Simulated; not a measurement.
## BaThO3: doping and the phonons

Wanted: phonon shifts of BaThO3 against carrier density.

Method: DFT PBEsol, scalar-relativistic, plane waves, PAW.

The database entry behind the starting cell is an old determination (1934), so it need not match the best structure at ambient conditions.

### 1. The starting structure

The structure is cubic, space group Pm-3m (No. 221). The conventional cell has a = 4.480 Å, b = 4.480 Å, c = 4.480 Å, α = 90.00°, β = 90.00°, γ = 90.00°. Ba has 12 O at 3.17 Å nearest. Th has 6 O at 2.24 Å nearest. Nearest to O lie 2 Th at 2.24 Å and 4 Ba at 3.17 Å. Farther neighbours and most contacts between anions are not listed.

As a file:

```cif
data_structure
_symmetry_space_group_name_H-M 'P 1'
_symmetry_Int_Tables_number 1
_cell_length_a 4.4800
_cell_length_b 4.4800
_cell_length_c 4.4800
_cell_angle_alpha 90.000
_cell_angle_beta 90.000
_cell_angle_gamma 90.000
_cell_volume 89.92
loop_
_atom_site_label
_atom_site_type_symbol
_atom_site_fract_x
_atom_site_fract_y
_atom_site_fract_z
_atom_site_occupancy
Ba1 Ba 0.00000 0.00000 0.00000 1
Th2 Th 0.50000 0.50000 0.50000 1
O3 O 0.50000 0.50000 0.00000 1
O4 O 0.00000 0.50000 0.50000 1
O5 O 0.50000 0.00000 0.50000 1
```

### 2. The cell as tabulated

The cell keeps its given size, so that the results do not carry the functional's error in volume. Symmetry or small forces leave the ions in place.

File input.yaml:

```yaml
crystal:
  lattice:
    - [4.48, 0.0, 0.0]
    - [0.0, 4.48, 0.0]
    - [0.0, 0.0, 4.48]
  atoms:
    - { symbol: Ba, position: [0.0, 0.0, 0.0] }
    - { symbol: Th, position: [0.5, 0.5, 0.5] }
    - { symbol: O, position: [0.5, 0.5, 0.0] }
    - { symbol: O, position: [0.0, 0.5, 0.5] }
    - { symbol: O, position: [0.5, 0.0, 0.5] }
kpoints:
  mp_grid: { grid: [6, 6, 6] }
hamiltonian:
  xc: pbesol
scf:
  occupations: { method: gaussian, width: 0.02 }
output:
  forces: true
  stress: true
  eigenvalues: true
  populations: true
  write_density: true
  write_potential: true
  elf: true
  volumetric_format: npy
```

Launch:

```console
> dft run input.yaml --threads 4 --pin off --max-ram 9216MiB --backend cpu --events-out ev --progress --plain --runs-dir out
```

Numbers of over 12 decimals in the logs are rounded to 6 here.

What it wrote:

```text
Th: projections on atomic orbitals take those of the free atom [Xe 4f14 5d10] 5f0 6s2 6p6 6d2 7s2, of charge +0.00 (hamiltonian.pseudopotentials.projection_atoms); the dataset's partial waves leave at most 9.8e-5 of an orbital's norm unspanned inside its sphere
Engine: dft, aarch64-unknown-linux-gnu
Pseudopotentials: kind: paw
Pseudopotential: Ba, paw, valence charge 10, recommended cutoff 420 eV (normal), Ba.paw
Pseudopotential: Th, paw, valence charge 12, recommended cutoff 420 eV (normal), Th.paw
Pseudopotential: O, paw, valence charge 6, recommended cutoff 420 eV (normal), O.paw
Functional definition: PBEsol
  exchange = pbesol_x
  correlation = pbesol_c
Crystal: 5 atoms, lattice volume = 89.915 Å³
Basis set: ecut = 420 eV, 1791 PW (Γ), exchange–correlation on 60×60×60 points (8 copies of the dense FFT grid, shifted against one another)
Bands: 25, of which v1, the nominal top of the filled ones, is band 20 counted from 1 (19 counted from 0)
Symmetry: 48 space group operations
Space group: Pm-3m (ITA 221), of the structure as read, at distance tolerance 4.5e-5 Å
k-points: 20 of 216
Non-local potential: Ba, projectors of the file, l = 0: 3, l = 1: 2, l = 2: 2, l = 3: 2
Non-local potential: Th, projectors of the file, l = 0: 3, l = 1: 2, l = 2: 2, l = 3: 3
Non-local potential: O, projectors of the file, l = 0: 2, l = 1: 2, l = 2: 1
PAW form: soft (Blöchl's): semilocal exchange-correlation on the pseudo side does not see the compensation charge
PAW frozen core: Ba, regenerated for the run's functional, and the local potential with it (the file was generated under x = pbe(κ = 0.804, μ = 0.219515), c = pbe(β = 0.066725))
PAW frozen core: Th, regenerated for the run's functional, and the local potential with it (the file was generated under x = pbe(κ = 0.804, μ = 0.219515), c = pbe(β = 0.066725))
PAW frozen core: O, regenerated for the run's functional, and the local potential with it (the file was generated under x = pbe(κ = 0.804, μ = 0.219515), c = pbe(β = 0.066725))
PAW one-centre angular grid: Ba, 194 points (default); XC on 64 Gauss nodes
PAW one-centre angular grid: Th, 590 points (default); XC on 64 Gauss nodes
PAW one-centre angular grid: O, 110 points (default); XC on 64 Gauss nodes
Initial density: superposition of atomic densities (neutral atoms: chi_scale 0, normalization atom), corrected by the library's trained network
Initial wavefunctions: pseudopotential atomic-orbital guess
Functional: x = pbesol(κ = 0.804, μ = 0.123457), c = pbesol(β = 0.046)
SCF iter   1: F=—  HF=-20610.060040 eV  |F-HF|=—  |Δ(HF+E_count)|=         —  Δρ=1.53e-2  dr2=1.87e-1  ethr=1.77e-3  ⟨swp⟩=7.7  Hψ=2847  notcnv=0
preconditioner: auto → Resta (q_TF=auto, 2.384 Å⁻¹)  ε∞=4.4  [insulator: Δε(μ)=2.664 eV  Ē_g=12.813 eV  σ=0.020 eV  W_gap=1.00  n_scr=18 (ndim 8)  ℏωp=23.5 eV  f_vac=0.001  D(μ)=0.00/eV (n_scr^D=0)  ε∞_Penn≈4.4]
SCF iter   2: F=—  HF=-20610.016440 eV  |F-HF|=—  |Δ(HF+E_count)|=   4.36e-2  Δρ=4.81e-3  dr2=1.41e-2  ethr=4.68e-4  ⟨swp⟩=2.8  Hψ=1043  notcnv=0  defer=19
SCF iter   3: F=—  HF=-20610.013387 eV  |F-HF|=—  |Δ(HF+E_count)|=   3.05e-3  Δρ=1.12e-3  dr2=1.26e-3  ethr=3.54e-5  ⟨swp⟩=2.4  Hψ=806  notcnv=0  defer=20
SCF iter   4: F=—  HF=-20610.013234 eV  |F-HF|=—  |Δ(HF+E_count)|=   1.53e-4  Δρ=3.63e-4  dr2=8.10e-5  ethr=3.16e-6  ⟨swp⟩=3.0  Hψ=965  notcnv=0  defer=20
SCF iter   5: F=—  HF=-20610.013143 eV  |F-HF|=—  |Δ(HF+E_count)|=   9.10e-5  Δρ=5.46e-5  dr2=4.03e-6  ethr=2.03e-7  ⟨swp⟩=2.0  Hψ=725  notcnv=0  defer=20
SCF iter   6: F=—  HF=-20610.013143 eV  |F-HF|=—  |Δ(HF+E_count)|=   6.09e-8  Δρ=2.14e-5  dr2=6.30e-7  ethr=1.01e-8  ⟨swp⟩=2.5  Hψ=813  notcnv=0  defer=20
SCF iter   7: F=-20610.013143 eV  HF=-20610.013143 eV  |F-HF|=2.62e-8  |Δ(HF+E_count)|=   4.52e-8  Δρ=4.89e-6  dr2=3.54e-8  ethr=2.50e-10  ⟨swp⟩=14.6  Hψ=4100  notcnv=0
SCF 1 converged in 7 iterations: F = -20610.013143 eV  dr2 = 3.54e-8
  greatest PAW one-centre occupation: 0.981 electrons in one spin orbital (limit 2), on the Th atom at site 1 (counted from 0), in its partial waves of l = 0
SCF converged after 7 iterations
Free energy (F): -20610.013143 eV
Harris-Foulkes:  -20610.013143 eV  (|F-HF|=2.62e-8)
Internal energy: -20610.013143 eV  (E = F + TS)
E sigma→0 (E₀):  -20610.013143 eV
Fermi energy:    11.622945 eV
--- Per-component energies (eV) ---
  E_band       = -20.505860
  E_kinetic    = 928.735199
  E_local      = -1749.448275  (includes V_loc(G=0)·N_el)
  E_nonlocal   = 364.808033
  E_hartree    = 613.508376
  E_xc         = -776.308506
  E_vxc        = -599.979851  (∫ρ·V_xc dr)
  E_paw        = -17471.501117  (= ΣΔE_a)
  E_vpaw       = -191.652574  (= ΣTr[D̂ρ^β])
  E_aug_tail   = 0.007285  (compensation charges beyond the density's cutoff)
  E_ewald      = -2520.208761
  E_core_change = 0.394625  (= ΣΔE_core)
  E_smearing   = -0.000000  (= −TS)
  E_closure    = -0.000000  (closes the sum)
  Σ components = -20610.013143   (vs F -20610.013143, Δ=0.00e0)
--- Forces (eV/Å), atoms counted from 1 ---
  atom   1  Ba    -0.00000000    -0.00000000    -0.00000000
  atom   2  Th     0.00000000    -0.00000000     0.00000000
  atom   3  O      0.00000000    -0.00000000     0.00000000
  atom   4  O      0.00000000    -0.00000000     0.00000000
  atom   5  O      0.00000000    -0.00000000    -0.00000000
  max |Σ_I F_I| component: 9.95e-29 eV/Å
--- Stress (GPa, compression-positive) ---
        5.457427      -0.000000       0.000000
        0.000000       5.457427       0.000000
        0.000000       0.000000       5.457427
  P = ⅓ Tr σ = 5.4574 GPa (54.574 kbar)
--- Band table (eV; the first three rows and the last of 20) ---
  k-point 0: bands = [... 16 lower, 8.0249, 10.1707, 10.1707, 10.1707, 13.0752, 13.0752, 13.2114, 13.5610, ... 1 higher]
  k-point 1: bands = [... 16 lower, 7.9521, 9.4258, 10.1057, 10.1057, 13.4040, 13.4197, 13.6855, 13.7787, ... 1 higher]
  k-point 2: bands = [... 16 lower, 7.7818, 8.0955, 9.9972, 9.9972, 14.0369, 14.1031, 14.1434, 14.9856, ... 1 higher]
  k-point 19: bands = [... 16 lower, 7.1841, 8.9979, 8.9979, 8.9979, 13.9485, 13.9485, 13.9485, 14.9911, ... 1 higher]
--- Löwdin populations: 5 sites ---
  site symbol       q [e]
     0     Ba      8.1669
     1     Th     11.5245
     2      O      6.6644
     3      O      6.6644
     4      O      6.6644
  spilling = 0.007885 (of n_electrons = 40.000000)
```

The job ended after 1.2 s (4 threads of Arm Neoverse V2, shared host; peak memory 0.41 GiB).

Numbers from this step:

```yaml
free_energy: -20610.0131 eV
pressure: 5.457 GPa
energy_per_atom: -4122.0026 eV
volume_per_atom: 17.98 Å³/atom
vbm_k: 0, 0, 0
cbm_k: 0, 0, 0
gap_on_the_ground_state_mesh: 2.904 eV
direct_gap_on_the_ground_state_mesh: 2.904 eV
```

ELF in the ac plane at fractional y = 0.500, with atoms of Th and O within 0.2 Å of it. It is the smooth field of the valence electrons, not physical close to the nuclei.

Ten even steps from '_' (0.01) to '@' (0.81), each cell a mean:
```
____..==%%@@%%##@@@@##::____
______::++%%@@@@@@##==..____
--::____..--==++==::..__..::
##**--..::==++**++--....==##
@@@@++::++@@%%%%@@%%--::##@@
%%@@##--##@@==::##@@++==@@@@
++@@%%==##**____::%%**++@@##
##@@%%--##%%::__==%%++==@@%%
@@@@**::**@@%%**@@@@==--%%@@
%%##==..--**######++::..++%%
++--..__..::--==--::..__::==
..____..==**%%%%##++--____..
______--##@@@@@@@@@@**::____
____..++%%@@##++%%@@##--____
```
Columns run along a (4.5 Å), rows up along c (4.5 Å). Atoms in or near the plane, at fractional coordinates: Th at (0.50, 0.50), O at (0.50, 0.00), O at (0.00, 0.50).

Valence density in the ac plane at fractional y = 0.500, with atoms of Th and O within 0.2 Å of it. It is the smooth field of the valence electrons, not physical close to the nuclei.

Ten even steps from '_' (0.0 e/Å³) to '@' (6.8 e/Å³), each cell a mean:
```
__________::**%%==..________
__________..::--::__________
______________..____________
____________......__________
....______..::::....______..
**--..__..::....::....__::==
@@**::__..::..__..::....--%%
%%++..__..::......::..__::**
::..____....::::::..____..::
__________........__________
____________________________
____________..::..__________
__________..++**--..________
__________::%%@@**..________
```
Columns run along a (4.5 Å), rows up along c (4.5 Å). Atoms in or near the plane, at fractional coordinates: Th at (0.50, 0.50), O at (0.50, 0.00), O at (0.00, 0.50).

Electrostatic potential energy in the ac plane at fractional y = 0.500, with atoms of Th and O within 0.2 Å of it. With pseudopotentials it is smooth inside the atoms' cores, unlike the true potential.

Ten even steps from '_' (-70 eV) to '@' (14 eV), each cell a mean:
```
@@@@@@@@@@##====++%%@@@@@@@@
@@@@@@@@@@@@##**%%@@@@@@@@@@
@@@@@@@@@@@@@@%%@@@@@@@@@@@@
@@@@@@@@@@%%##**##%%@@@@@@@@
%%@@@@@@##++--::==**%%@@@@%%
++**@@%%**::______==##@@%%++
--++%%%%++..______::**%%**==
==++%%%%**..______--##@@##==
##%%@@%%##==....::++%%@@@@##
@@@@@@@@%%##**++**##@@@@@@@@
@@@@@@@@@@%%%%%%%%@@@@@@@@@@
@@@@@@@@@@@@%%%%@@@@@@@@@@@@
@@@@@@@@@@%%++++**@@@@@@@@@@
@@@@@@@@@@##==--++%%@@@@@@@@
```
Columns run along a (4.5 Å; values clipped at the 3rd and 97th percentile), rows up along c (4.5 Å). Atoms in or near the plane, at fractional coordinates: Th at (0.50, 0.50), O at (0.50, 0.00), O at (0.00, 0.50).

### 3. Self-consistent run, charge -0.2 e/cell

input.yaml, the sections that differ from step 2:

```yaml
total_charge: -0.2
kpoints:
  mp_grid: { grid: [8, 8, 8] }
scf:
  occupations: { method: fermi_dirac, width: 0.026 }
  n_extra_bands: 11
output:
  forces: true
  stress: true
  eigenvalues: true
  populations: true
# crystal, hamiltonian: as in step 2
```

What it wrote:

```text
[...]
Crystal: 5 atoms, lattice volume = 89.915 Å³
Basis set: ecut = 420 eV, 1791 PW (Γ), exchange–correlation on 60×60×60 points (8 copies of the dense FFT grid, shifted against one another)
Bands: 32, of which v1, the nominal top of the filled ones, is band 20 counted from 1 (19 counted from 0)
Symmetry: 48 space group operations
[...]
k-points: 35 of 512
[...]
SCF iter   1: F=—  HF=-20607.525650 eV  |F-HF|=—  |Δ(HF+E_count)|=         —  Δρ=2.80e-2  dr2=6.99e-1  ethr=1.77e-3  ⟨swp⟩=8.3  Hψ=6580  notcnv=0  defer=9
[...]
SCF iter   7: F=-20607.339537 eV  HF=-20607.339537 eV  |F-HF|=2.76e-10  |Δ(HF+E_count)|=   1.03e-7  Δρ=5.67e-6  dr2=3.12e-8  ethr=2.49e-10  ⟨swp⟩=12.3  Hψ=7132  notcnv=0
SCF 1 converged in 7 iterations: F = -20607.339537 eV  dr2 = 3.12e-8
[...]
SCF converged after 7 iterations
Free energy (F): -20607.339537 eV
[...]
Internal energy: -20607.337211 eV  (E = F + TS)
E sigma→0 (E₀):  -20607.338374 eV
Entropy (-TS):   -0.002326 eV (-0.465 meV/atom)
Fermi energy:    13.490936 eV
[...]
--- Stress (GPa, compression-positive) ---
        3.537250       0.000000       0.000000
        0.000000       3.537250       0.000000
        0.000000       0.000000       3.537250
  P = ⅓ Tr σ = 3.5372 GPa (35.372 kbar)
--- Band table (eV; the first three rows and the last of 35) ---
  k-point 0: bands = [... 16 lower, 7.9449, 10.0688, 10.0688, 10.0688, 13.0393, 13.0393, 13.1403, 13.5119, ... 8 higher]
  k-point 1: bands = [... 16 lower, 7.9038, 9.6308, 10.0290, 10.0290, 13.2327, 13.2408, 13.4681, 13.5822, ... 8 higher]
  k-point 2: bands = [... 16 lower, 7.7939, 8.6195, 9.9447, 9.9447, 13.7064, 13.7389, 13.7866, 14.3543, ... 8 higher]
  k-point 34: bands = [... 16 lower, 7.0836, 8.9209, 8.9209, 8.9209, 13.9274, 13.9274, 13.9274, 14.8877, ... 8 higher]
--- Löwdin populations: 5 sites ---
  site symbol       q [e]
     0     Ba      8.1764
     1     Th     11.5758
     2      O      6.6674
     3      O      6.6674
     4      O      6.6674
  spilling = 0.011081 (of n_electrons = 40.200000)
```

Elapsed: 1.9 s, on 4 threads; peak memory 0.45 GiB.

Numbers from this step:

```
free energy             : -20607.3395 eV
energy at zero smearing : -20607.3384 eV
smearing term TS        : 0.002326 eV
energy per atom         : -4121.4677 eV
```

### 4. Phonons, charge -0.2 e/cell

The force constants come from the linear response of the density to a displacement.

Edit input.yaml of step 3 so:

```diff
@@ -20,5 +20,4 @@
 output:
-  forces: true
-  stress: true
   eigenvalues: true
-  populations: true
+phonons:
+  method: dfpt
```

What it wrote:

```text
[...]
zone centre: on kpoints.mp_grid the ground state, and the responses unless they are solved on pairs of k-points, stand on 125 of the mesh's 512 k-points, reduced under 8 symmetry operations, with k and −k counted as one. Each operation leaves every solved displacement unchanged or reverses it
[...]
Crystal: 5 atoms, lattice volume = 89.915 Å³
Basis set: ecut = 420 eV, 1791 PW (Γ), exchange–correlation on 60×60×60 points (8 copies of the dense FFT grid, shifted against one another)
Bands: 32, of which v1, the nominal top of the filled ones, is band 20 counted from 1 (19 counted from 0)
Symmetry: 48 space group operations
k-points: 125 of 512 (irreducible under 8 space group operations)
[...]
SCF iter   1: F=—  HF=-20607.525614 eV  |F-HF|=—  |Δ(HF+E_count)|=         —  Δρ=2.80e-2  dr2=6.99e-1  ethr=1.77e-3  ⟨swp⟩=8.1  Hψ=23528  notcnv=0  defer=36
[...]
SCF iter  10: F=-20607.339537 eV  HF=-20607.339537 eV  |F-HF|=3.64e-12  |Δ(HF+E_count)|=  1.09e-11  Δρ=1.55e-8  dr2=2.41e-13  ethr=1.00e-12  ⟨swp⟩=13.3  Hψ=25942  notcnv=0
SCF 1 converged in 10 iterations: F = -20607.339537 eV  dr2 = 2.41e-13
[...]
DFPT response loops at Γ: preconditioner auto → Kerker (q_TF=auto, 2.386 Å⁻¹) (partly filled bands, converged f_vac=0.000); β = 1.00, the filter's whole step (`scf.mixing.beta` (0.50) is not read by the response loops under this deck's `scf.mixing.preconditioner`; to damp them name `kerker` or `kerker_dos`, under which they read `scf.mixing.beta`, and type it under 1.00, their step now; both keys bind the ground state too); Broyden in place of MSR1
SCF converged after 10 iterations
Free energy (F): -20607.339537 eV
[...]
Internal energy: -20607.337211 eV  (E = F + TS)
E sigma→0 (E₀):  -20607.338374 eV
Entropy (-TS):   -0.002326 eV (-0.465 meV/atom)
Fermi energy:    13.490898 eV
[...]
--- Band table (eV; the first three rows and the last of 125) ---
  k-point 0: bands = [... 16 lower, 7.9450, 10.0689, 10.0689, 10.0689, 13.0392, 13.0392, 13.1402, 13.5119, ... 8 higher]
  k-point 1: bands = [... 16 lower, 7.9038, 9.6309, 10.0291, 10.0291, 13.2327, 13.2408, 13.4681, 13.5822, ... 8 higher]
  k-point 2: bands = [... 16 lower, 7.7940, 8.6195, 9.9447, 9.9447, 13.7063, 13.7388, 13.7866, 14.3543, ... 8 higher]
  k-point 124: bands = [... 16 lower, 7.0836, 8.9210, 8.9210, 8.9210, 13.9274, 13.9274, 13.9274, 14.8877, ... 8 higher]
--- Phonons (Γ-DFPT): 4 representative perturbations + reference, on 125 of 512 k-points (Σ response iterations 12) ---
  k mesh reduced under 8 symmetry operations, with k and −k counted as one. Each operation leaves every solved displacement unchanged or reverses it
  ASR residual: 4.780e-5 → 0.000e0 eV/Å²; symmetrization residual: 1.784e-6 eV/Å²
  ASR residual per site (eV/Å²): 1.66e-5 3.35e-6 4.78e-5 4.78e-5 4.78e-5
  Γ frequencies (cm⁻¹): -119.76 -119.76 -119.76 -113.40 -113.40 -113.40 0.00 0.00 0.00 113.44 113.44 113.44 530.55 530.55 530.55
  non-analytic LO–TO correction: not included (Born effective charges unavailable; polar crystals: no LO–TO splitting at Γ)
```

Run time: 30 s. Hardware: 4 threads; peak memory 1.5 GiB.

Numbers from this step:

```yaml
point_group: m-3m
```

### 5. Ground state, charge -0.05 e/cell

Edit input.yaml of step 4 so:

```diff
@@ -11,3 +11,3 @@
     - { symbol: O, position: [0.5, 0.0, 0.5] }
-total_charge: -0.2
+total_charge: -0.05
 kpoints:
@@ -20,4 +20,5 @@
 output:
+  forces: true
+  stress: true
   eigenvalues: true
-phonons:
-  method: dfpt
+  populations: true
```

What it wrote:

```text
[...]
Crystal: 5 atoms, lattice volume = 89.915 Å³
Basis set: ecut = 420 eV, 1791 PW (Γ), exchange–correlation on 60×60×60 points (8 copies of the dense FFT grid, shifted against one another)
Bands: 32, of which v1, the nominal top of the filled ones, is band 20 counted from 1 (19 counted from 0)
Symmetry: 48 space group operations
[...]
k-points: 35 of 512
[...]
k-point 2: bands = [... 16 lower, 7.8513, 8.6882, 10.0202, 10.0202, 13.7312, 13.7629, 13.8239, 14.4007, ... 8 higher]
  k-point 34: bands = [... 16 lower, 7.1571, 8.9775, 8.9775, 8.9775, 13.9438, 13.9438, 13.9438, 14.9630, ... 8 higher]
--- Löwdin populations: 5 sites ---
  site symbol       q [e]
     0     Ba      8.1693
     1     Th     11.5362
     2      O      6.6651
     3      O      6.6651
     4      O      6.6651
  spilling = 0.008719 (of n_electrons = 40.050000)
[key lines of the parts left out:]
SCF converged after 7 iterations
Free energy (F): -20609.352541 eV
Fermi energy:    13.293994 eV
P = ⅓ Tr σ = 4.9523 GPa (49.523 kbar)
```

It took 1.9 s on 4 threads; peak memory 0.45 GiB.

### 6. Phonons, charge -0.05 e/cell

Edit input.yaml of step 5 so:

```diff
@@ -20,5 +20,4 @@
 output:
-  forces: true
-  stress: true
   eigenvalues: true
-  populations: true
+phonons:
+  method: dfpt
```

What it wrote:

```text
[...]
Crystal: 5 atoms, lattice volume = 89.915 Å³
Basis set: ecut = 420 eV, 1791 PW (Γ), exchange–correlation on 60×60×60 points (8 copies of the dense FFT grid, shifted against one another)
Bands: 32, of which v1, the nominal top of the filled ones, is band 20 counted from 1 (19 counted from 0)
Symmetry: 48 space group operations
k-points: 125 of 512 (irreducible under 8 space group operations)
[...]
k-point 2: bands = [... 16 lower, 7.8513, 8.6881, 10.0201, 10.0201, 13.7312, 13.7629, 13.8239, 14.4006, ... 8 higher]
  k-point 124: bands = [... 16 lower, 7.1570, 8.9775, 8.9775, 8.9775, 13.9438, 13.9438, 13.9438, 14.9630, ... 8 higher]
[...]
ASR residual: 4.281e-5 → 0.000e0 eV/Å²; symmetrization residual: 1.743e-6 eV/Å²
  ASR residual per site (eV/Å²): 2.60e-5 7.67e-6 4.28e-5 4.28e-5 4.28e-5
[...]
[key lines of the parts left out:]
SCF converged after 9 iterations
Free energy (F): -20609.352541 eV
Fermi energy:    13.293982 eV
```

Wall time 30 s (4 threads); peak memory 1.5 GiB; 1.8 min of CPU time.

### 7. Ground state, charge 0 e/cell

Edit input.yaml of step 6 so:

```diff
@@ -11,3 +11,2 @@
     - { symbol: O, position: [0.5, 0.0, 0.5] }
-total_charge: -0.05
 kpoints:
@@ -20,4 +19,5 @@
 output:
+  forces: true
+  stress: true
   eigenvalues: true
-phonons:
-  method: dfpt
+  populations: true
```

What it wrote:

```text
[...]
Crystal: 5 atoms, lattice volume = 89.915 Å³
Basis set: ecut = 420 eV, 1791 PW (Γ), exchange–correlation on 60×60×60 points (8 copies of the dense FFT grid, shifted against one another)
Bands: 31, of which v1, the nominal top of the filled ones, is band 20 counted from 1 (19 counted from 0)
Symmetry: 48 space group operations
[...]
k-points: 35 of 512
[...]
k-point 2: bands = [... 16 lower, 7.8720, 8.7136, 10.0484, 10.0484, 13.7414, 13.7731, 13.8364, 14.4184, ... 7 higher]
  k-point 34: bands = [... 16 lower, 7.1841, 8.9978, 8.9978, 8.9978, 13.9485, 13.9485, 13.9485, 14.9911, ... 7 higher]
--- Löwdin populations: 5 sites ---
  site symbol       q [e]
     0     Ba      8.1670
     1     Th     11.5245
     2      O      6.6644
     3      O      6.6644
     4      O      6.6644
  spilling = 0.007884 (of n_electrons = 40.000000)
[key lines of the parts left out:]
SCF converged after 7 iterations
Free energy (F): -20610.013446 eV
Fermi energy:    11.638046 eV
P = ⅓ Tr σ = 5.4578 GPa (54.578 kbar)
```

Run time: 1.7 s. Hardware: 4 threads; peak memory 0.44 GiB.

At this level the gap is 2.90 eV on the k-mesh of the self-consistent run, which can miss the band edges.

(Part 1 of 2 ends here.)

[Launcher and loader lines and one remark on files are left out of these logs.]

[Logs are printed without paths, hosts, clocks, repeated set-up lines and the standing remarks that a program may print on its own settings, such as how far it seeks lower states.]

[Hosts, paths, dates, database ids (printed as entryN), source tags and the programs' standing remarks are cut or masked in the printed files.]
